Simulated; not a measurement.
# The valence band of Sb2S3 as photoemission sees it, part 3 of 3

Wanted: projected DOS of Sb2S3, weighted into photoemission and X-ray emission spectra, at several levels of theory. Spin–orbit coupling is left out of the bands throughout.

DFT, PBEsol, plane-wave PAW, default files, scalar-relativistic (the session's first sound run).

So far, gap on the path (eV): step 2 (self-consistent run, DOS and bands, PBEsol) 1.23; step 3 (with RPBE) 1.36; step 4 (with LDA) 1.21.

## Step 5: Another set of PAW files

This step: DFT, PBEsol, plane-wave PAW, JTH files, scalar-relativistic.

Other PAW files test how much hangs on the potentials.

Input file input.yaml:

```yaml
crystal:
  lattice:
    - [11.311, 0.0, 0.0]
    - [0.0, 3.8389, 0.0]
    - [0.0, 0.0, 11.223]
  atoms:
    - { symbol: Sb, position: [0.64941, 0.25, 0.96398] }
    - { symbol: Sb, position: [0.85059, 0.75, 0.46398] }
    - { symbol: Sb, position: [0.14941, 0.25, 0.53602] }
    - { symbol: Sb, position: [0.35059, 0.75, 0.03602] }
    - { symbol: Sb, position: [0.52939, 0.75, 0.67405] }
    - { symbol: Sb, position: [0.97061, 0.25, 0.17405] }
    - { symbol: Sb, position: [0.02939, 0.75, 0.82595] }
    - { symbol: Sb, position: [0.47061, 0.25, 0.32595] }
    - { symbol: S, position: [0.6249, 0.25, 0.5611] }
    - { symbol: S, position: [0.8751, 0.75, 0.0611] }
    - { symbol: S, position: [0.1249, 0.25, 0.9389] }
    - { symbol: S, position: [0.3751, 0.75, 0.4389] }
    - { symbol: S, position: [0.4502, 0.25, 0.877] }
    - { symbol: S, position: [0.0498, 0.75, 0.377] }
    - { symbol: S, position: [0.9502, 0.25, 0.623] }
    - { symbol: S, position: [0.5498, 0.75, 0.123] }
    - { symbol: S, position: [0.70786, 0.75, 0.80819] }
    - { symbol: S, position: [0.79214, 0.25, 0.30819] }
    - { symbol: S, position: [0.20786, 0.75, 0.69181] }
    - { symbol: S, position: [0.29214, 0.25, 0.19181] }
kpoints:
  mp_grid: { grid: [2, 6, 2] }
  band_path:
    path:
      - [0.0, 0.0, 0.0]
      - [0.5, 0.0, 0.0]
      - [0.5, 0.5, 0.0]
      - [0.0, 0.5, 0.0]
      - [0.0, 0.0, 0.0]
      - [0.0, 0.0, 0.5]
      - [0.5, 0.0, 0.5]
      - [0.5, 0.5, 0.5]
      - [0.0, 0.5, 0.5]
      - [0.0, 0.0, 0.5]
    npoints: 6
scf:
  occupations: { method: fermi_dirac, width: 0.02 }
  n_extra_bands: 40
hamiltonian:
  xc: pbesol
  pseudopotentials: { kind: paw, source: jth }
output:
  forces: true
  stress: true
  dos:
    projected:
      site_lists:
        Sb1: [0, 1, 2, 3]
        Sb5: [4, 5, 6, 7]
        S9: [8, 9, 10, 11]
        S13: [12, 13, 14, 15]
        S17: [16, 17, 18, 19]
    de: 0.05
    e_range: [-30, 12]
    nscf_kmesh: { grid: [4, 10, 4] }
  fatbands: true
```

Run with:

```sh
> dft run input.yaml --threads 2 --pin off --max-ram 6144MiB --backend cpu --events-out ev --progress --plain --runs-dir out
```

The job ended after 0.02 s (2 threads of Arm Neoverse V2, shared host; peak memory 0.037 GiB).

The input was rejected at the start.

The program's message: “Error: inconsistent input (hamiltonian.pseudopotentials.source, hamiltonian.xc, hamiltonian.pseudopotentials.xc_functional): this build's library has no table of `source: jth` for `kind: paw` and the …”

## Step 6: Another try

In this try the input is made faulty on purpose, to show what that does.

This step: DFT, PBEsol, plane-wave PAW, default files, scalar-relativistic; changed: kpoints.mp_grid.grid = [1, 1, 1], scf.max_iter = 80.

Changes to input.yaml since step 5:

```diff
@@ -27,16 +27,3 @@
 kpoints:
-  mp_grid: { grid: [2, 6, 2] }
-  band_path:
-    path:
-      - [0.0, 0.0, 0.0]
-      - [0.5, 0.0, 0.0]
-      - [0.5, 0.5, 0.0]
-      - [0.0, 0.5, 0.0]
-      - [0.0, 0.0, 0.0]
-      - [0.0, 0.0, 0.5]
-      - [0.5, 0.0, 0.5]
-      - [0.5, 0.5, 0.5]
-      - [0.0, 0.5, 0.5]
-      - [0.0, 0.0, 0.5]
-    npoints: 6
+  mp_grid: { grid: [1, 1, 1] }
 scf:
@@ -44,5 +31,6 @@
   n_extra_bands: 40
+  max_iter: 80
 hamiltonian:
   xc: pbesol
-  pseudopotentials: { kind: paw, source: jth }
+  pseudopotentials: { kind: paw }
 output:
@@ -61,2 +49 @@
     nscf_kmesh: { grid: [4, 10, 4] }
-  fatbands: true
```

The job ended after 2.1 min (2 threads; peak memory 2 GiB; 4.1 min of CPU time).

Residual by cycle:

cycle, log10 residual and a bar from the least value:
```
        1        0.2 ##############################
        2       -0.5 ###########################
        3       -1.2 ########################
        4       -1.9 #####################
        5       -3.1 ################
        6       -4.3 ############
        7       -5.2 ########
        8       -6.1 ####
        9       -7.2
```

The run finished. A setting was moved off its sound value on purpose, so it serves as a test and not as the result.

The fault put into the input: one k-point for a small cell (kpoints.mp_grid.grid = [1, 1, 1]).

Side by side:

| quantity | this run | sound run | difference |
| --- | --- | --- | --- |
| free energy (eV) | -61863.74 | -61889.21 | 25.5 |
| energy at zero smearing (eV) | -61863.74 | -61889.21 | 25.5 |
| Fermi energy (eV) | 7.9225 | 7.7263 | 0.196 |
| pressure (GPa) | 10.544 | -0.41007 | 11.0 |
| gap on the k-mesh (eV) | 1.2082 | 1.2364 | -0.0282 |
| share of occupied states in no projected shell (of the occupied states in the window) | 0.0058 | 0.0055 | 3.0e-4 |

The pressure changes sign: 10.5 GPa against -0.410 GPa.

## Step 7: Summary of results

```
least gap on the mesh and the path                           : 1.23 eV
strongest listed peak within 13 eV of the zero, at 1486.7 eV : 11.9 eV binding, mostly S 3s
strongest listed peak within 13 eV of the zero, at 21.2 eV   : 1.3 eV binding, mostly S 3p
PBEsol (4.8 min on 2 threads)                                : gap 1.23 eV, highest Al Kα peak within 13 eV at 11.9 eV (S 3s)
RPBE (4.7 min on 2 threads)                                  : gap 1.36 eV, highest Al Kα peak within 13 eV at 12.0 eV (S 3s)
LDA (4.7 min on 2 threads)                                   : gap 1.21 eV, highest Al Kα peak within 13 eV at 11.9 eV (S 3s)
```

In words: Sb2S3 is an insulator or semiconductor at the base level (gap 1.23 eV), and its valence spectrum changes with photon energy as the shells' cross sections do. At 21.2 eV the valence spectrum has its highest listed peaks within 10.4 eV at 0.5 eV (S 3p), 1.3 eV (S 3p), 2.7 eV (S 3p), 3.3 eV (S 3p) and 4.4 eV (S 3p). At 1486.7 eV the valence spectrum has its highest listed peaks within 13 eV at 0.5 eV (S 3p), 2.7 eV (mixed, S 3p leading), 8.5 eV (Sb 5s), 8.9 eV (Sb 5s) and 11.9 eV (S 3s), and the deeper Sb 4d line at 28.9 eV is higher still (without the spin–orbit splitting that a measurement shows). The shell named is the one with most of the intensity, cross sections included, not always the one with most states there. In the main run, from 1486.7 eV towards hard X-rays the Sb 5s share grows by 16 points, as its cross section falls more slowly with photon energy than those of the shells it gains on. With RPBE, the gap on the path moves from 1.23 to 1.36 eV. With LDA, the gap on the path moves from 1.23 to 1.21 eV. At 21.2 eV the area is led by S 3p (78 %), at 9251.7 eV by Sb 4d (57 %), a shell that the model's window at 21.2 eV leaves out. These are Kohn–Sham levels; self-energy shifts and satellites are missing. Semilocal functionals underbind filled localised shells, so the Sb 4d peak should lie deeper in a measurement, and spin–orbit coupling splits d and f lines of heavy atoms. Each run has its own recipe for the spectra (widths, photon energies, in some runs the light), so peak heights and places can differ between runs for that reason too. Semilocal Kohn–Sham gaps are too small as a rule. Spin–orbit coupling is left out, which matters for the heavy atoms here.

Calculation against experiment:

| quantity | measured | PBEsol | RPBE | LDA |
| --- | --- | --- | --- | --- |
| band gap (least gap) (eV) | 1.73 | 1.23 (-0.50 eV) | 1.36 (-0.37 eV) | 1.21 (-0.52 eV) |

Measured values from pmc:9814834 (2021).

How well it matches: The band gap is off by -0.50 eV at PBEsol. Of the levels listed, nearest comes RPBE (-0.37 eV). Local and semilocal functionals usually give gaps below the measured ones. An optical gap can lie under the band gap by the exciton's binding. Spin-orbit coupling, left out here, can change the gap with such heavy elements. Zero-point and thermal motion shift the measured gap. No cell relaxation is part of this session.

[Logs are printed without paths, hosts, clocks, repeated set-up lines and the standing remarks that a program may print on its own settings, such as how far it seeks lower states.]

[Hosts, paths, dates, database ids (printed as entryN), source tags and the programs' standing remarks are cut or masked in the printed files.]

[Maps of the electrostatic potential energy from the program leave out the sawtooth potential of an applied field or a dipole correction, so their vacuum need not be flat; work functions include it.]

[Peak lists hold at most the 14 tallest peaks of each spectrum; further lines can be left out.]
